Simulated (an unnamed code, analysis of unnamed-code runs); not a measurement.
# Al_H (+2) in a 64-atom cell of AlH3 (R-3c)

Aim: the structure, spin and electronic states of Al_H in AlH3 (R-3c) with charge +2. The model is a cell of 64 host atoms with 1 H taken out and 1 Al put in.

Calculated with the unnamed code; plane-wave PAW DFT, r2SCAN; relaxation and single points of a defect supercell at fixed charge in a uniform background.

### Step 1. Starting point

The cell holds 64 atoms: 17 Al and 47 H. Its edges and angles: a = 9.364 Å, b = 9.364 Å, c = 9.364 Å, α = 56.5°, β = 56.5°, γ = 56.5°. It derives from AlH3 (space group R-3c). Nearest the centre at fractional (0.375, 0.561, 0.689): Al28 at 0.00 Å, Al25 at 1.71 Å, Al58 at 1.71 Å, H31 at 2.41 Å, H29 at 2.41 Å, H23 at 2.41 Å, H13 at 2.41 Å, H43 at 2.42 Å. The cell carries charge +2.

Coordinates:

```xyz
64
Lattice="4.4328 2.5593 7.8409 -4.4328 2.5593 7.8409 0.0000 -5.1186 7.8409" Properties=species:S:1:pos:R:3 pbc="T T T"
Al    0.0000    0.0000    5.8806
Al    0.0000    0.0000    0.0000
H    -0.8260    1.1286    4.9005
H     1.3904    0.1510    4.9005
H     0.5644    1.2796    6.8608
H    -1.3904   -0.1510    6.8608
H     0.8260   -1.1286    6.8608
H    -0.5644   -1.2796    4.9005
Al    0.0000   -2.5593    9.8011
Al    0.0000   -2.5593    3.9204
H    -0.8260   -1.4307    8.8210
H     1.3904   -2.4083    8.8210
H     0.5644   -1.2796   10.7812
H    -1.3904   -2.7103   10.7812
H     0.8260   -3.6879   10.7812
H    -0.5644   -3.8389    8.8210
Al   -2.2164    1.2796    9.8011
Al   -2.2164    1.2796    3.9204
H    -3.0424    2.4083    8.8210
H    -0.8260    1.4307    8.8210
H    -1.6520    2.5593   10.7812
H    -3.6068    1.1286   10.7812
H    -1.3904    0.1510   10.7812
H    -2.7808    0.0000    8.8210
Al   -2.2164   -1.2796   13.7215
Al   -2.2164   -1.2796    7.8409
H    -3.0424   -0.1510   12.7414
Al   -0.8260   -1.1286   12.7414
H    -1.6520    0.0000   14.7016
H    -3.6068   -1.4307   14.7016
H    -1.3904   -2.4083   14.7016
H    -2.7808   -2.5593   12.7414
Al    2.2164    1.2796    9.8011
Al    2.2164    1.2796    3.9204
H     1.3904    2.4083    8.8210
H     3.6068    1.4307    8.8210
H     2.7808    2.5593   10.7812
H     0.8260    1.1286   10.7812
H     3.0424    0.1510   10.7812
H     1.6520    0.0000    8.8210
Al    2.2164   -1.2796   13.7215
Al    2.2164   -1.2796    7.8409
H     1.3904   -0.1510   12.7414
H     3.6068   -1.1286   12.7414
H     2.7808    0.0000   14.7016
H     0.8260   -1.4307   14.7016
H     3.0424   -2.4083   14.7016
H     1.6520   -2.5593   12.7414
Al    0.0000    2.5593   13.7215
Al    0.0000    2.5593    7.8409
H    -0.8260    3.6879   12.7414
H     1.3904    2.7103   12.7414
H     0.5644    3.8389   14.7016
H    -1.3904    2.4083   14.7016
H     0.8260    1.4307   14.7016
H    -0.5644    1.2796   12.7414
Al    0.0000    0.0000   17.6419
Al    0.0000    0.0000   11.7613
H    -0.8260    1.1286   16.6618
H     1.3904    0.1510   16.6618
H     0.5644    1.2796   18.6220
H    -1.3904   -0.1510   18.6220
H     0.8260   -1.1286   18.6220
H    -0.5644   -1.2796   16.6618
```

The host's dielectric constants go in as inputs: (4.62, 4.62, 4.82) for the electrons alone, (11.29, 11.29, 13.67) with the ions, computed on the host (DFPT, PBEsol, on the r2SCAN cell), and a cell off the functional's own equilibrium shifts the ionic part.

The cell's shortest repeat is 8.9 Å.

### Step 2. Relaxation, r2SCAN

Random displacements of about 0.05 Å break the site symmetry at the start, so that the relaxation can reach a distorted minimum if there is one. Forces are taken at the zone centre alone. The cell holds 2 electrons fewer than the neutral one, with a uniform background that keeps it neutral on the whole.

The input, qp2.relax_smeared/input.yaml:

```yaml
crystal:
  lattice:
    - [2.21641367, 1.27964705, 3.92043063]
    - [-2.21641367, 1.27964705, 3.92043063]
    - [0.0, -2.55929405, 3.92043065]
  atoms:
    - { symbol: Al, position: [0.5, 0.5, 0.5] }
    - { symbol: Al, position: [0.0, 0.0, 0.0] }
    - { symbol: H, position: [0.37732822, 0.75, 0.12267178] }
    - { symbol: H, position: [0.75, 0.12267178, 0.37732822] }
    - { symbol: H, position: [0.87732822, 0.62267178, 0.25] }
    - { symbol: H, position: [0.25, 0.87732822, 0.62267178] }
    - { symbol: H, position: [0.62267178, 0.25, 0.87732822] }
    - { symbol: H, position: [0.12267178, 0.37732822, 0.75] }
  supercell: [2, 2, 2]
  defects: [{ substitution: { at: 27, symbol: Al } }]
total_charge: 2
basis:
  ecutwfc: 500
  xc_grid: 2
hamiltonian:
  xc: r2scan
kpoints:
  mp_grid: { grid: [1, 1, 1] }
scf:
  occupations: { method: fermi_dirac, width: 0.01 }
  max_iter: 100
output:
  forces: true
  charged_corrections:
    epsilon: [4.62, 4.62, 4.82]
    static_epsilon: [11.29, 11.29, 13.67]
relax:
  f_tol: 0.01
  max_steps: 80
  random_displacement: { amplitude: 0.05, seed: 1646 }
checkpoint:
  write: "../qp2.relax_smeared.run"
  compress: false
  write_wavefunctions: true
  write_every: 100000
```

Command:

```bash
> dft run input.yaml --threads 4 --pin off --max-ram 7536MiB --backend cpu --events-out ev --progress --plain --runs-dir out
```

Numbers of over 12 decimals in the logs are rounded to 6 here.

What it wrote:

```text
[... repeated set-up lines and file paths are left out, and long positions are rounded to six places ...]
Engine: dft, aarch64-unknown-linux-gnu
Pseudopotentials: kind: paw
Pseudopotential: Al, paw, valence charge 3, recommended cutoff 500 eV (meta_gga), Al.paw
Pseudopotential: H, paw, valence charge 1, recommended cutoff 500 eV (meta_gga), H.paw
Functional definition: r2SCAN
  parameter k0 = 0.174
  parameter k1 = 0.065
  parameter a1 = 4.9479
  exchange = r2scan_x(k0 = k0, k1 = k1, a1 = a1)
  correlation = r2scan_c
Crystal: 64 atoms, lattice volume = 533.723 Å³
Basis set: ecut = 500 eV, 13541 PW (Γ), exchange–correlation on 144×144×144 points (8 copies of the dense FFT grid, shifted against one another)
Bands: 112, of which v1, the nominal top of the filled ones, is band 48 counted from 1 (47 counted from 0)
Symmetry: 1 space group operations
k-points: 1
Non-local potential: Al, projectors of the file, l = 0: 2, l = 1: 2, l = 2: 1
Non-local potential: H, projectors of the file, l = 0: 2, l = 1: 1
PAW form: soft (Blöchl's): semilocal exchange-correlation on the pseudo side does not see the compensation charge
PAW frozen core: Al, regenerated for the run's functional (the file was generated under x = pbe(κ = 0.804, μ = 0.219515), c = pbe(β = 0.066725))
PAW one-centre angular grid: Al, 302 points (default); XC on 160 Gauss nodes
PAW one-centre angular grid: H, 302 points (default); XC on 160 Gauss nodes
Initial density: superposition of atomic densities (neutral atoms scaled as one to the charged cell's electrons: chi_scale 0, normalization atom), corrected by the library's trained network
Initial wavefunctions: pseudopotential atomic-orbital guess
Functional: x = r2scan, c = r2scan; τ floored in thin density (d = 2e-4 eV/Å³)
SCF iter   1: F=—  HF=-9928.552147 eV  |F-HF|=—  |Δ(HF+E_count)|=         —  Δρ=1.35e-2  dr2=2.60e0  dr2_τ=2.69e-1  ethr=1.77e-3  ⟨swp⟩=6.0  Hψ=567  notcnv=0  defer=48
preconditioner: auto → Resta (q_TF=auto, 2.050 Å⁻¹)  ε∞=2.7  [insulator: Δε(μ)=1.678 eV  Ē_g=11.978 eV  σ=0.010 eV  W_gap=1.00  n_scr=70 (ndim 8)  ℏωp=15.7 eV  f_vac=0.000  D(μ)=0.00/eV (n_scr^D=0)  ε∞_Penn≈2.7]
SCF iter   2: F=—  HF=-9928.289591 eV  |F-HF|=—  |Δ(HF+E_count)|=   2.63e-1  Δρ=6.83e-3  dr2=3.21e-1  dr2_τ=2.54e-3  ethr=1.77e-3  ⟨swp⟩=4.0  Hψ=183  notcnv=0  defer=60
SCF iter   3: F=—  HF=-9928.232883 eV  |F-HF|=—  |Δ(HF+E_count)|=   5.67e-2  Δρ=1.96e-3  dr2=2.24e-2  dr2_τ=2.82e-4  ethr=3.35e-4  ⟨swp⟩=3.0  Hψ=104  notcnv=0  defer=60
SCF iter   4: F=—  HF=-9928.233042 eV  |F-HF|=—  |Δ(HF+E_count)|=   1.59e-4  Δρ=3.79e-4  dr2=7.13e-4  dr2_τ=2.35e-5  ethr=2.33e-5  ⟨swp⟩=3.0  Hψ=104  notcnv=0  defer=60
SCF iter   5: F=—  HF=-9928.233468 eV  |F-HF|=—  |Δ(HF+E_count)|=   4.27e-4  Δρ=8.37e-5  dr2=7.44e-5  dr2_τ=9.78e-7  ethr=7.43e-7  ⟨swp⟩=2.0  Hψ=163  notcnv=0  defer=60
SCF iter   6: F=—  HF=-9928.233464 eV  |F-HF|=—  |Δ(HF+E_count)|=   4.57e-6  Δρ=2.65e-5  dr2=5.33e-6  dr2_τ=7.75e-8  ethr=7.75e-8  ⟨swp⟩=2.0  Hψ=98  notcnv=0  defer=60
SCF iter   7: F=-9928.233465 eV  HF=-9928.233465 eV  |F-HF|=1.45e-7  |Δ(HF+E_count)|=   1.03e-6  Δρ=5.49e-6  dr2=1.66e-7  dr2_τ=4.14e-9  ethr=2.60e-9  ⟨swp⟩=4.0  Hψ=232  notcnv=0
SCF 1 converged in 7 iterations: F = -9928.233465 eV  dr2 = 1.66e-7
  greatest PAW one-centre occupation: 0.757 electrons in one spin orbital (limit 2), on the Al atom at site 27 (counted from 0), in its partial waves of l = 0
relax step   1: F+E_penalty+E_count = -9928.23346500 eV  Δ(F+E_penalty+E_count) = +0.000e0 eV  max|allowed force component| = 1.777e1 eV/Å  Δτ_max = 0.0000 Å  (7 SCF iters, dr2 threshold 2.50e-6 eV, accepted)
[... the SCF cycles and remarks between the steps are left out from here to the last step ...]
relax step   2: F+E_penalty+E_count = -9936.64030522 eV  Δ(F+E_penalty+E_count) = -8.407e0 eV  max|allowed force component| = 9.011e0 eV/Å  Δτ_max = 0.1975 Å  (5 SCF iters, dr2 threshold 1.00e-4 eV, accepted)
relax step   3: F+E_penalty+E_count = -9940.54523557 eV  Δ(F+E_penalty+E_count) = -3.905e0 eV  max|allowed force component| = 5.327e0 eV/Å  Δτ_max = 0.1948 Å  (5 SCF iters, dr2 threshold 1.00e-4 eV, accepted)
relax step   4: F+E_penalty+E_count = -9942.16234522 eV  Δ(F+E_penalty+E_count) = -1.617e0 eV  max|allowed force component| = 3.968e0 eV/Å  Δτ_max = 0.1949 Å  (4 SCF iters, dr2 threshold 1.00e-4 eV, accepted)
relax step   5: F+E_penalty+E_count = -9943.24438627 eV  Δ(F+E_penalty+E_count) = -1.082e0 eV  max|allowed force component| = 2.847e0 eV/Å  Δτ_max = 0.1950 Å  (5 SCF iters, dr2 threshold 1.00e-4 eV, accepted)
relax step   6: F+E_penalty+E_count = -9944.00784218 eV  Δ(F+E_penalty+E_count) = -7.635e-1 eV  max|allowed force component| = 1.647e0 eV/Å  Δτ_max = 0.1983 Å  (5 SCF iters, dr2 threshold 1.00e-4 eV, accepted)
relax step   7: F+E_penalty+E_count = -9944.55315016 eV  Δ(F+E_penalty+E_count) = -5.453e-1 eV  max|allowed force component| = 8.853e-1 eV/Å  Δτ_max = 0.2000 Å  (5 SCF iters, dr2 threshold 1.00e-4 eV, accepted)
relax step   8: F+E_penalty+E_count = -9944.89551229 eV  Δ(F+E_penalty+E_count) = -3.424e-1 eV  max|allowed force component| = 4.888e-1 eV/Å  Δτ_max = 0.1948 Å  (5 SCF iters, dr2 threshold 1.00e-4 eV, accepted)
relax step   9: F+E_penalty+E_count = -9945.08529852 eV  Δ(F+E_penalty+E_count) = -1.898e-1 eV  max|allowed force component| = 3.378e-1 eV/Å  Δτ_max = 0.2000 Å  (5 SCF iters, dr2 threshold 6.90e-5 eV, accepted)
relax step  10: F+E_penalty+E_count = -9945.11624118 eV  Δ(F+E_penalty+E_count) = -3.094e-2 eV  max|allowed force component| = 2.064e-1 eV/Å  Δτ_max = 0.1705 Å  (5 SCF iters, dr2 threshold 3.48e-5 eV, accepted)
relax step  11: F+E_penalty+E_count = -9945.14059730 eV  Δ(F+E_penalty+E_count) = -2.436e-2 eV  max|allowed force component| = 7.197e-2 eV/Å  Δτ_max = 0.0736 Å  (4 SCF iters, dr2 threshold 1.59e-5 eV, accepted)
relax step  12: F+E_penalty+E_count = -9945.14201158 eV  Δ(F+E_penalty+E_count) = -1.414e-3 eV  max|allowed force component| = 8.833e-2 eV/Å  Δτ_max = 0.0260 Å  (5 SCF iters, dr2 threshold 6.29e-7 eV, accepted)
relax step  13: F+E_penalty+E_count = -9945.14444115 eV  Δ(F+E_penalty+E_count) = -2.430e-3 eV  max|allowed force component| = 2.127e-2 eV/Å  Δτ_max = 0.0196 Å  (5 SCF iters, dr2 threshold 9.48e-7 eV, accepted)
SCF iter   1: F=—  HF=-9945.144840 eV  |F-HF|=—  |Δ(HF+E_count)|=         —  Δρ=4.41e-4  dr2=8.10e-4  dr2_τ=3.52e-5  ethr=9.92e-6  ⟨swp⟩=4.0  Hψ=238  notcnv=0  defer=57
SCF iter   2: F=—  HF=-9945.144719 eV  |F-HF|=—  |Δ(HF+E_count)|=   1.22e-4  Δρ=2.36e-4  dr2=2.14e-4  dr2_τ=2.15e-6  ethr=8.44e-7  ⟨swp⟩=1.0  Hψ=129  notcnv=0  defer=57
SCF iter   3: F=—  HF=-9945.144704 eV  |F-HF|=—  |Δ(HF+E_count)|=   1.46e-5  Δρ=1.39e-5  dr2=1.03e-6  dr2_τ=2.21e-8  ethr=2.23e-7  ⟨swp⟩=2.0  Hψ=103  notcnv=0  defer=57
SCF iter   4: F=—  HF=-9945.144796 eV  |F-HF|=—  |Δ(HF+E_count)|=   9.18e-5  Δρ=3.82e-6  dr2=6.58e-8  dr2_τ=1.37e-9  ethr=1.04e-10  ⟨swp⟩=4.0  Hψ=260  notcnv=0
SCF iter   5: F=-9945.144796 eV  HF=-9945.144796 eV  |F-HF|=1.60e-9  |Δ(HF+E_count)|=   7.74e-8  Δρ=6.42e-7  dr2=1.71e-9  dr2_τ=5.36e-11  ethr=6.86e-11  ⟨swp⟩=1.0  Hψ=219  notcnv=0
SCF 14 converged in 5 iterations: F = -9945.144796 eV  dr2 = 1.71e-9
relax step  14: F+E_penalty+E_count = -9945.14479606 eV  Δ(F+E_penalty+E_count) = -3.549e-4 eV  max|allowed force component| = 8.135e-3 eV/Å  Δτ_max = 0.0055 Å  (5 SCF iters, accepted)
NSCF: frozen V_eff on 1 k-points
the band table was solved once a step of the walk had ended and its energy, with any forces and stress, was formed, with the checks that follow a solve (716 applications of the Hamiltonian). They found nothing against the state; [...]
iter 1 solved again at ethr=1.79e-12 eV; its pass at ethr=3.10e-3 eV (dr2=1.72e-9 eV) is discarded
SCF iter   1: F=—  HF=-9945.144796 eV  |F-HF|=—  |Δ(HF+E_count)|=         —  Δρ=6.42e-7  dr2=1.72e-9  dr2_τ=5.36e-11  ethr=1.79e-12  ⟨swp⟩=1.0  Hψ=312  notcnv=0
SCF iter   2: F=-9945.144796 eV  HF=-9945.144796 eV  |F-HF|=7.55e-10  |Δ(HF+E_count)|=   1.20e-9  Δρ=3.74e-7  dr2=5.32e-10  dr2_τ=1.53e-11  ethr=1.79e-12  ⟨swp⟩=2.0  Hψ=164  notcnv=0
SCF 15 converged in 2 iterations: F = -9945.144796 eV  dr2 = 5.32e-10
NSCF: frozen V_eff on 1 k-points
the band table was solved once a step of the walk had ended and its energy, with any forces and stress, was formed, with the checks that follow a solve (449 applications of the Hamiltonian). They found nothing against the state; [...]
SCF converged after 2 iterations
Free energy (F): -9945.144796 eV
Harris-Foulkes:  -9945.144796 eV  (|F-HF|=7.55e-10)
Internal energy: -9945.144796 eV  (E = F + TS)
E sigma→0 (E₀):  -9945.144796 eV
Fermi energy:    3.200259 eV
--- Per-component energies (eV) ---
  E_band       = -196.996280
  E_kinetic    = 1067.650096
  E_local      = -698.075877  (includes V_loc(G=0)·N_el)
  E_nonlocal   = 219.294483
  E_hartree    = 188.511853
  E_xc         = -1051.230702
  E_vxc        = -1119.396780  (∫ρ·V_xc dr)
  E_paw        = -8066.019797  (= ΣΔE_a)
  E_vpaw       = -89.092495  (= ΣTr[D̂ρ^β])
  E_aug_tail   = -0.022713  (compensation charges beyond the density's cutoff)
  E_vtau       = 45.623295  (kinetic-family band-sum trace: ∫τ·v_τ [+ j·A + Jᵃ·Aᵃ] dr)
  E_ewald      = -1604.230303
  E_core_change = -1.021837  (= ΣΔE_core)
  E_smearing   = -0.000000  (= −TS)
  E_closure    = 0.000000  (closes the sum)
  E_deformation_potential = 21.322750  (in the stress; not in F)
  Σ components = -9945.144796   (vs F -9945.144796, Δ=0.00e0)
--- Forces (eV/Å), atoms counted from 1 ---
  atom   1  Al    -0.00109267     0.00403963     0.00072927
  atom   2  Al    -0.00015372    -0.00087836     0.00107858
  [... 10 atoms left out ...]
  atom  13  H      0.00034762     0.00478667    -0.00027283
  [... 9 atoms left out ...]
  atom  23  H     -0.00163112     0.00215384    -0.00122720
  [... 1 atom left out ...]
  atom  25  Al    -0.00248896     0.00076133     0.00044120
  [... 1 atom left out ...]
  atom  27  H      0.00125921    -0.00001536    -0.00051950
  atom  28  Al    -0.00216383    -0.00264470    -0.00209739
  atom  29  H      0.00146572    -0.00063740    -0.00131415
  [... 1 atom left out ...]
  atom  31  H     -0.00048882     0.00118265    -0.00254071
  atom  32  H      0.00167820     0.00210022    -0.00046043
  [... 10 atoms left out ...]
  atom  43  H     -0.00046060     0.00018209    -0.00068049
  [... 14 atoms left out ...]
  atom  58  Al    -0.00026747    -0.00087326     0.00034320
  [... 6 atoms left out ...]
  max |Σ_I F_I| component: 4.43e-4 eV/Å
--- Charged-cell corrections in eV (Makov–Payne, q = +2.000 e, ε = [11.290, 11.290, 13.670]) ---
  F (periodic)     = -9945.144796  (uncorrected; the corrections below are reported, never added to it)
  E_corr1          = +0.852150  (monopole, q²α_M/2ε̄L, of the cell on which ε is isotropic)
  F Makov-Payne    = -9944.292646  (F + E_corr1; no measured alignment; for a localised charge, not one spread in a band: unchecked)
  no potential alignment in this run, which stands beside a crystal: run the host's input off dft write-host-input, and read the two finished runs by dft place-levels (neither reads a slab, a wire or a sheet, whose cell leaves a vacuum)
--- Band table (eV) ---
  k-point 0: bands = ["-7.9993", "-6.4046", "-5.6757", "-5.5662", [... 104 left out ...] "12.9289", "13.4350", "13.4677", "13.5660"]
--- Relaxed structure (14 steps of the walk, 14 accepted, 0 SCFs on fresh bases) ---
  F+E_penalty+E_count = -9945.14479606 eV   max|allowed force component| = 8.135e-3 eV/Å
  atoms:
    - { symbol: Al, position: [0.253754, 0.244560, 0.263306] }
    - { symbol: Al, position: [0.000916, -0.003315, -0.001064] }
    [... 10 atoms left out ...]
    - { symbol: H, position: [0.432961, 0.307628, 0.638233] }
    [... 9 atoms left out ...]
    - { symbol: H, position: [0.305872, 0.629765, 0.444618] }
    [... 1 atom left out ...]
    - { symbol: Al, position: [0.256093, 0.743891, 0.747254] }
    [... 1 atom left out ...]
    - { symbol: H, position: [0.194887, 0.870607, 0.557531] }
    - { symbol: Al, position: [0.346571, 0.378378, 0.827944] }
    - { symbol: H, position: [0.450519, 0.798951, 0.618746] }
    [... 1 atom left out ...]
    - { symbol: H, position: [0.303357, 0.625566, 0.946456] }
    - { symbol: H, position: [0.053450, 0.689687, 0.880693] }
    [... 10 atoms left out ...]
    - { symbol: H, position: [0.691586, 0.381392, 0.554672] }
    [... 14 atoms left out ...]
    - { symbol: Al, position: [0.505763, 0.525084, 0.480832] }
    [... 6 atoms left out ...]
```

The job ended after 44 s (4 threads of Arm Neoverse V2, shared host; peak memory 0.85 GiB; 2.8 min of CPU time).

Relaxation path:

```
step  energy less that of the first step (eV)  largest force component (eV/Å)
   1                                   0.0000                         17.7651
   2                                  -8.4068                          9.0112
   3                                 -12.3118                          5.3271
   4                                 -13.9289                          3.9683
   5                                 -15.0109                          2.8470
   6                                 -15.7744                          1.6474
   7                                 -16.3197                          0.8853
   8                                 -16.6620                          0.4888
   9                                 -16.8518                          0.3378
  10                                 -16.8828                          0.2064
  11                                 -16.9071                          0.0720
  12                                 -16.9085                          0.0883
  13                                 -16.9110                          0.0213
  14                                 -16.9113                          0.0081
```

The atoms that moved most (Å, from the sites as typed, ahead of the random displacement, the mean shift of all atoms taken out):

```
atom      dx      dy      dz  length
Al28   0.690  -1.249  -0.565   1.535
 Al9   0.034   0.030  -0.261   0.265
Al18  -0.221  -0.081  -0.017   0.236
Al58  -0.081   0.182   0.092   0.219
 H56  -0.176   0.087   0.078   0.211
 H15  -0.120   0.089   0.141   0.205
Al41   0.042   0.133   0.091   0.166
 H63  -0.144  -0.074  -0.038   0.166
```

The largest force component ends at 0.0081 eV/Å, within the tolerance of 0.01 eV/Å. The energy fell by 16.91 eV, counted from the randomly displaced start.

Neighbours of Al28 at the end:

```
atom  distance (Å)
  H3         1.754
 H48         1.757
 H14         1.808
 H13         1.836
 H15         1.943
Al58         2.581
 Al9         2.646
 H32         2.746
Al25         2.767
Al18         2.804
```

(Continued in part 2 of 2.)

[Logs are printed without paths, hosts, clocks, repeated set-up lines and the standing remarks that a program may print on its own settings, such as how far it seeks lower states.]

[Hosts, paths, dates, database ids (printed as entryN), source tags and the programs' standing remarks are cut or masked in the printed files.]

[A defect's name tells the site on which it was built; relaxed atoms can leave that site.]

[For some hosts the program warned that the k-mesh of the response run may be too coarse for force constants and the static dielectric constant; such warnings are not shown here.]
